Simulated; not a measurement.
# Band gap of Si3N4 (Fd-3m) from density functionals to GW

Aim: the gap of Si3N4 (Fd-3m) at several levels of theory on one structure, with the time that each takes.

Program: an electronic-structure code. Level of theory: density functionals, hybrids and G0W0, plane waves, PAW. Results are calculated unless marked as measured.

**The experiments to reproduce.**

- Gap 4.3 ± 0.25 eV: gap from soft X-ray absorption and emission edges; soft X-ray absorption and emission spectroscopy; powder (earlier literature measurement) (quoted in “Photoluminescence and electronic transitions in cubic silicon nitride”, 2016, pmc:4698759).

Report form: the programs' logs are mostly left out.

In doubt: masses and optical values from hybrid runs of this build are listed as unsure (step 10), which bears on the screening that GW takes from such a start.

## (1) Starting point

It takes space group Fd-3m (No. 227, cubic). The conventional cell has a = 7.787 Å, b = 7.787 Å, c = 7.787 Å, α = 90.00°, β = 90.00°, γ = 90.00°. Si has 6 N at 1.89 Å nearest. Nearest to Si lie 4 N at 1.79 Å. N has 4 Si at 1.79 to 1.89 Å nearest. Farther neighbours and most contacts between anions are not listed.

The cell and positions are those that the Materials Project relaxed with its own functionals (PBE, PBE+U or r2SCAN), kept fixed. This is not the form that Si3N4 usually takes at ambient conditions. The default PAW set here is soft_2. Its files were made with PBE.

## (2) LDA on the 6×6×6 mesh

This step: DFT, LDA, plane waves, PAW.

The input, input.yaml:

```yaml
crystal:
  lattice:
    - [0.0, 3.893718, 3.893718]
    - [3.893718, 0.0, 3.893718]
    - [3.893718, 3.893718, 0.0]
  atoms:
    - { symbol: Si, position: [0.125, 0.125, 0.625] }
    - { symbol: Si, position: [0.125, 0.625, 0.125] }
    - { symbol: Si, position: [0.625, 0.125, 0.125] }
    - { symbol: Si, position: [0.125, 0.125, 0.125] }
    - { symbol: Si, position: [0.75, 0.75, 0.75] }
    - { symbol: Si, position: [0.5, 0.5, 0.5] }
    - { symbol: "N", position: [0.367563, 0.367563, 0.367563] }
    - { symbol: "N", position: [0.352689, 0.882437, 0.882437] }
    - { symbol: "N", position: [0.882437, 0.882437, 0.352689] }
    - { symbol: "N", position: [0.882437, 0.352689, 0.882437] }
    - { symbol: "N", position: [0.367563, 0.367563, 0.897311] }
    - { symbol: "N", position: [0.367563, 0.897311, 0.367563] }
    - { symbol: "N", position: [0.882437, 0.882437, 0.882437] }
    - { symbol: "N", position: [0.897311, 0.367563, 0.367563] }
kpoints:
  mp_grid: { grid: [6, 6, 6] }
  band_path:
    path:
      - [0.0, 0.0, 0.0]
      - [0.5, 0.0, 0.5]
      - [0.625, 0.25, 0.625]
      - [0.375, 0.375, 0.75]
      - [0.5, 0.5, 0.5]
      - [0.5, 0.25, 0.75]
      - [0.0, 0.1666666667, -0.1666666667]
    npoints: 1
hamiltonian:
  xc: lda
scf:
  occupations: { method: fixed }
  n_extra_bands: 8
output:
  eigenvalues: true
  forces: true
  stress: true
```

The run is started by

```
$ dft run input.yaml --threads 24 --pin off --max-ram 82944MiB --backend cuda --events-out ev --progress --plain --runs-dir out --devices 1 --max-vram 78GiB
```

Elapsed: 1.2 s, on 1 × NVIDIA GB200 (shared by 2 runs) with 24 threads of Arm Neoverse V2, shared host; peak memory 1 GiB.

Numbers from this step:

```
pressure             : -11.24 GPa
gap                  : 3.210 eV
valence top at       : k = (0.000, 0.167, -0.167)
conduction bottom at : Γ
least direct gap     : 3.254 eV
```

Over mesh and listed points the gap is 3.210 eV, from k = (0.000, 0.167, -0.167) to k = Γ. The least direct gap found is 3.254 eV, at k = Γ. The pressure in this cell is -11 GPa; the cell is kept.

## (3) PBEsol on the 6×6×6 mesh

This step: DFT, PBEsol, plane waves, PAW.

input.yaml, as its differences from that of step 2:

```diff
@@ -33,3 +33,3 @@
 hamiltonian:
-  xc: lda
+  xc: pbesol
 scf:
```

Run time: 1 s. Hardware: 1 × NVIDIA GB200 (shared by 2 runs) with 24 threads; peak memory 1 GiB.

Numbers from this step:

```
pressure             : -5.094 GPa
gap                  : 3.220 eV
valence top at       : k = (0.000, 0.167, -0.167)
conduction bottom at : Γ
least direct gap     : 3.261 eV
```

Over mesh and listed points the gap is 3.220 eV, from k = (0.000, 0.167, -0.167) to k = Γ. The least direct gap found is 3.261 eV, at k = Γ. The pressure in this cell is -5 GPa; the cell is kept. PBEsol against LDA: 3.220 − 3.210 = +0.010 eV, with the same mesh, files and cutoff, and both edges at the same k points.

## (4) PBE on the 6×6×6 mesh

Levels along a band path and on the mesh show where this functional puts the band edges.

This step: DFT, PBE, plane waves, PAW.

input.yaml, as its differences from that of step 3:

```diff
@@ -24,14 +24,9 @@
     path:
-      - [0.0, 0.0, 0.0]
-      - [0.5, 0.0, 0.5]
-      - [0.625, 0.25, 0.625]
-      - [0.375, 0.375, 0.75]
-      - [0.5, 0.5, 0.5]
-      - [0.5, 0.25, 0.75]
-      - [0.0, 0.1666666667, -0.1666666667]
-    npoints: 1
+      - [[0.0, 0.0, 0.0], [0.5, 0.0, 0.5], [0.625, 0.25, 0.625]]
+      - [[0.375, 0.375, 0.75], [0.0, 0.0, 0.0], [0.5, 0.5, 0.5], [0.5, 0.25, 0.75], [0.5, 0.0, 0.5]]
+    npoints: 10
 hamiltonian:
-  xc: pbesol
+  xc: pbe
 scf:
-  occupations: { method: fixed }
+  occupations: { method: fermi_dirac, width: 0.02 }
   n_extra_bands: 8
```

Elapsed: 1.1 s, on 1 × NVIDIA GB200 (shared by 2 runs) with 24 threads; peak memory 1.1 GiB.

This step gave:

- pressure: 0.1998 GPa
- gap: 3.344 eV
- valence top at: k = (0.000, 0.167, -0.167)
- conduction bottom at: Γ
- least direct gap: 3.385 eV

Over mesh and path the gap is 3.344 eV, from k = (0.000, 0.167, -0.167) to k = Γ. The least direct gap found is 3.385 eV, at k = Γ. PBE against PBEsol: 3.344 − 3.220 = +0.124 eV, with the same mesh, files and cutoff, and both edges at the same k points.

## (5) r2SCAN on the 6×6×6 mesh

r2SCAN is a meta-GGA: it depends on the kinetic-energy density as well as on the density and its gradient.

This step: DFT, r2SCAN, plane waves, PAW.

input.yaml, as its differences from that of step 4:

```diff
@@ -24,9 +24,14 @@
     path:
-      - [[0.0, 0.0, 0.0], [0.5, 0.0, 0.5], [0.625, 0.25, 0.625]]
-      - [[0.375, 0.375, 0.75], [0.0, 0.0, 0.0], [0.5, 0.5, 0.5], [0.5, 0.25, 0.75], [0.5, 0.0, 0.5]]
-    npoints: 10
+      - [0.0, 0.0, 0.0]
+      - [0.5, 0.0, 0.5]
+      - [0.625, 0.25, 0.625]
+      - [0.375, 0.375, 0.75]
+      - [0.5, 0.5, 0.5]
+      - [0.5, 0.25, 0.75]
+      - [0.0, 0.1666666667, -0.1666666667]
+    npoints: 1
 hamiltonian:
-  xc: pbe
+  xc: r2scan
 scf:
-  occupations: { method: fermi_dirac, width: 0.02 }
+  occupations: { method: fixed }
   n_extra_bands: 8
```

It took 1.5 s on 1 × NVIDIA GB200 (shared by 2 runs) with 24 threads; peak memory 1.1 GiB; 4.2 s of CPU time.

Numbers from this step:

```yaml
pressure: -6.856 GPa
gap: 3.930 eV
valence_top_at: k = (0.000, 0.167, -0.167)
conduction_bottom_at: Γ
least_direct_gap: 3.961 eV
```

Over mesh and listed points the gap is 3.930 eV, from k = (0.000, 0.167, -0.167) to k = Γ. The least direct gap found is 3.961 eV, at k = Γ. The pressure in this cell is -7 GPa; the cell is kept. r2SCAN against PBE: 3.930 − 3.344 = +0.586 eV. The runs also differ in plane-wave cutoff (420 eV and 500 eV), so how much of this comes from the functional alone is not known.

## (6) HSE06 on the 4×4×4 mesh

HSE06 mixes in a quarter of exact exchange at short range.

This step: DFT, HSE06, plane waves, PAW.

input.yaml, as its differences from that of step 5:

```diff
@@ -21,3 +21,3 @@
 kpoints:
-  mp_grid: { grid: [6, 6, 6] }
+  mp_grid: { grid: [4, 4, 4] }
   band_path:
@@ -33,3 +33,3 @@
 hamiltonian:
-  xc: r2scan
+  xc: hse06
 scf:
@@ -39,3 +39 @@
   eigenvalues: true
-  forces: true
-  stress: true
```

Run time: 5.5 s. Hardware: 1 × NVIDIA GB200 (shared by 2 runs) with 24 threads; peak memory 1.4 GiB.

This step gave:

```
gap                     : 4.651 eV
valence top at          : k = (0.000, 0.167, -0.167)
conduction bottom at    : Γ
least direct gap        : 4.696 eV
exact-exchange fraction : 0.25
```

Over mesh and listed points the gap is 4.651 eV, from k = (0.000, 0.167, -0.167) to k = Γ. The least direct gap found is 4.696 eV, at k = Γ. On the 4×4×4 mesh alone the same run gives 4.681 eV, so that mesh misses an edge of HSE06: 4.681 − 4.651 = +0.030 eV. HSE06 against PBE: 4.651 − 3.344 = +1.307 eV. The runs also differ in mesh (6×6×6 and 4×4×4), so how much of this comes from the functional alone is not known.

## (7) PBE0 on the 4×4×4 mesh

PBE0 mixes in a quarter of exact exchange at all distances.

This step: DFT, PBE0, plane waves, PAW.

input.yaml, as its differences from that of step 6:

```diff
@@ -33,3 +33,3 @@
 hamiltonian:
-  xc: hse06
+  xc: pbe0
 scf:
```

Run time: 5.4 s. Hardware: 1 × NVIDIA GB200 (shared by 2 runs) with 24 threads; peak memory 1.4 GiB.

Numbers from this step:

| Quantity | Value |
| --- | --- |
| gap | 5.397 eV |
| valence top at | k = (0.000, 0.167, -0.167) |
| conduction bottom at | Γ |
| least direct gap | 5.443 eV |
| exact-exchange fraction | 0.25 |

Over mesh and listed points the gap is 5.397 eV, from k = (0.000, 0.167, -0.167) to k = Γ. The least direct gap found is 5.443 eV, at k = Γ. On the 4×4×4 mesh alone the same run gives 5.427 eV, so that mesh misses an edge of PBE0: 5.427 − 5.397 = +0.030 eV. PBE0 against HSE06: 5.397 − 4.651 = +0.746 eV, with the same mesh, files and cutoff, and both edges at the same k points.

## (8) DDH-PBE0 on the 4×4×4 mesh

The input asks for a share of exact exchange of one over the crystal's ε∞, which the program works out first.

This step: DFT, dielectric-dependent PBE0 (fraction 1/eps_inf of PBE), plane waves, PAW.

input.yaml, as its differences from that of step 7:

```diff
@@ -20,2 +20,3 @@
     - { symbol: "N", position: [0.897311, 0.367563, 0.367563] }
+  host: atoms
 kpoints:
@@ -33,3 +34,6 @@
 hamiltonian:
-  xc: pbe0
+  xc:
+    exchange: pbe
+    correlation: pbe
+    exx: { coeff: inverse_dielectric }
 scf:
```

The job ended after 7.3 s (1 × NVIDIA GB200 (shared by 2 runs) with 24 threads; peak memory 1.7 GiB).

This step gave:

- gap: 4.883 eV
- valence top at: k = (0.000, 0.167, -0.167)
- conduction bottom at: Γ
- least direct gap: 4.928 eV
- exact-exchange fraction: 0.1885

Over mesh and listed points the gap is 4.883 eV, from k = (0.000, 0.167, -0.167) to k = Γ. The least direct gap found is 4.928 eV, at k = Γ. On the 4×4×4 mesh alone the same run gives 4.913 eV, so that mesh misses an edge of DDH-PBE0: 4.913 − 4.883 = +0.030 eV. DDH-PBE0 against PBE0: 4.883 − 5.397 = −0.514 eV, with the same mesh, files and cutoff, and both edges at the same k points.

## (9) G0W0@PBE, 4×4×4 mesh, 542 empty bands, screening to 160 eV

G0W0 replaces the xc potential by a self-energy built once from the orbitals of the start. Levels are corrected in the window of bands that the input names, at points of the mesh.

This step: G0W0 on PBE, plane waves, PAW.

input.yaml, as its differences from that of step 8:

```diff
@@ -20,24 +20,13 @@
     - { symbol: "N", position: [0.897311, 0.367563, 0.367563] }
-  host: atoms
 kpoints:
   mp_grid: { grid: [4, 4, 4] }
-  band_path:
-    path:
-      - [0.0, 0.0, 0.0]
-      - [0.5, 0.0, 0.5]
-      - [0.625, 0.25, 0.625]
-      - [0.375, 0.375, 0.75]
-      - [0.5, 0.5, 0.5]
-      - [0.5, 0.25, 0.75]
-      - [0.0, 0.1666666667, -0.1666666667]
-    npoints: 1
 hamiltonian:
-  xc:
-    exchange: pbe
-    correlation: pbe
-    exx: { coeff: inverse_dielectric }
+  xc: pbe
 scf:
   occupations: { method: fixed }
-  n_extra_bands: 8
-output:
-  eigenvalues: true
+gw:
+  n_empty_bands: 542
+  ecut_chi: 160.0
+  qp_bands: [v4, c4]
+  qp_kpoints: band_edges
+  screening: { model: contour_deformation }
```

Elapsed: 6.4 s, on 1 × NVIDIA GB200 (shared by 2 runs) with 24 threads; peak memory 2 GiB.

This step gave:

```
bands summed                                    : 574
RPA ε∞ on this mesh (eigenvalues)               : 5.067, 5.067, 5.067
plane waves in the screening matrix             : 537
G0W0 gap over the corrected points              : 4.716 eV
k of the valence top                            : 0, 0.25, -0.25
k of the conduction bottom                      : 0, 0, 0
starting gap on the mesh                        : 3.372 eV
Z at the valence top                            : 0.7993
Z at the conduction bottom                      : 0.8357
least direct G0W0 gap over the corrected points : 4.738 eV
```

Over all 8 irreducible mesh points the G0W0 gap is 4.716 eV, from k = (0.000, 0.250, -0.250) to k = Γ. The PBE gap of this run on the mesh is 3.372 eV. The two states that bound the G0W0 gap lie that far apart at the start, so the correction of the gap is 4.716 − 3.372 = +1.344 eV.

## (10) G0W0@HSE06, 4×4×4 mesh, 252 empty bands, screening to 96 eV

This step: G0W0 on HSE06, plane waves, PAW.

input.yaml, as its differences from that of step 9:

```diff
@@ -23,3 +23,3 @@
 hamiltonian:
-  xc: pbe
+  xc: hse06
 scf:
@@ -27,4 +27,4 @@
 gw:
-  n_empty_bands: 542
-  ecut_chi: 160.0
+  n_empty_bands: 252
+  ecut_chi: 96
   qp_bands: [v4, c4]
```

Wall time 11 s (1 × NVIDIA GB200 (shared by 2 runs) with 24 threads); peak memory 1.8 GiB.

Numbers from this step:

```
bands summed                                    : 284
RPA ε∞ on this mesh (eigenvalues)               : 4.328, 4.328, 4.328
plane waves in the screening matrix             : 259
G0W0 gap over the corrected points              : 5.056 eV
k of the valence top                            : 0, 0.25, -0.25
k of the conduction bottom                      : 0, 0, 0
starting gap on the mesh                        : 4.681 eV
Z at the valence top                            : 0.8260
Z at the conduction bottom                      : 0.8561
least direct G0W0 gap over the corrected points : 5.074 eV
```

Over all 8 irreducible mesh points the G0W0 gap is 5.056 eV, from k = (0.000, 0.250, -0.250) to k = Γ. The HSE06 gap of this run on the mesh is 4.681 eV. The two states that bound the G0W0 gap lie that far apart at the start, so the correction of the gap is 5.056 − 4.681 = +0.375 eV. G0W0@HSE06 against G0W0@PBE with 284 bands (a further run, in the table below): 5.056 − 4.520 = +0.536 eV, with the same mesh, files and cutoffs, and both edges at the same k points.

## (11) G0W0@PBEsol, 4×4×4 mesh, 252 empty bands, screening to 96 eV

This step: G0W0 on PBEsol, plane waves, PAW.

input.yaml, as its differences from that of step 10:

```diff
@@ -23,3 +23,3 @@
 hamiltonian:
-  xc: hse06
+  xc: pbesol
 scf:
```

Elapsed: 2.5 s, on 1 × NVIDIA GB200 (shared by 2 runs) with 24 threads; peak memory 1.4 GiB; 9 s of CPU time.

Numbers from this step:

```yaml
bands_summed: 284
rpa_eps_infinity_on_this_mesh_eigenvalues: 5.245, 5.245, 5.245
plane_waves_in_the_screening_matrix: 259
g0w0_gap_over_the_corrected_points: 4.548 eV
k_of_the_valence_top: 0, 0.25, -0.25
k_of_the_conduction_bottom: 0, 0, 0
starting_gap_on_the_mesh: 3.248 eV
z_at_the_valence_top: 0.8024
z_at_the_conduction_bottom: 0.8360
least_direct_g0w0_gap_over_the_corrected_points: 4.567 eV
```

Over all 8 irreducible mesh points the G0W0 gap is 4.548 eV, from k = (0.000, 0.250, -0.250) to k = Γ. The PBEsol gap of this run on the mesh is 3.248 eV. The two states that bound the G0W0 gap lie that far apart at the start, so the correction of the gap is 4.548 − 3.248 = +1.300 eV. G0W0@PBEsol against G0W0@HSE06 with 284 bands: 4.548 − 5.056 = −0.508 eV, with the same mesh, files and cutoffs, and both edges at the same k points.

(Part 1 of 2 ends here.)

[Paths, hosts, dates, memory and timing lines, banners, echoed tables and standing remarks are left out of the program output.]

[Logs are printed without paths, hosts, clocks, repeated set-up lines and the standing remarks that a program may print on its own settings, such as how far it seeks lower states.]

[Runs of the session that timed out or met a known fault of the program may be left out.]

[Cells called generated may have been cut or substituted from an entry of the Crystallography Open Database or the Materials Project.]

[Hosts, paths, dates, database ids (printed as entryN), source tags and the programs' standing remarks are cut or masked in the printed files.]

[Where an RPA ε∞ is given, it is that of the G0W0 mesh and is not shown converged in it. Names of k-points follow the symmetry that the program found, which can be lower than the space group named. Band edges on a path are those of the sampled points; other points can move an edge, and change direct to indirect where valleys lie close.]

[Hybrid gaps are those of their k-mesh and are not shown converged in it.]
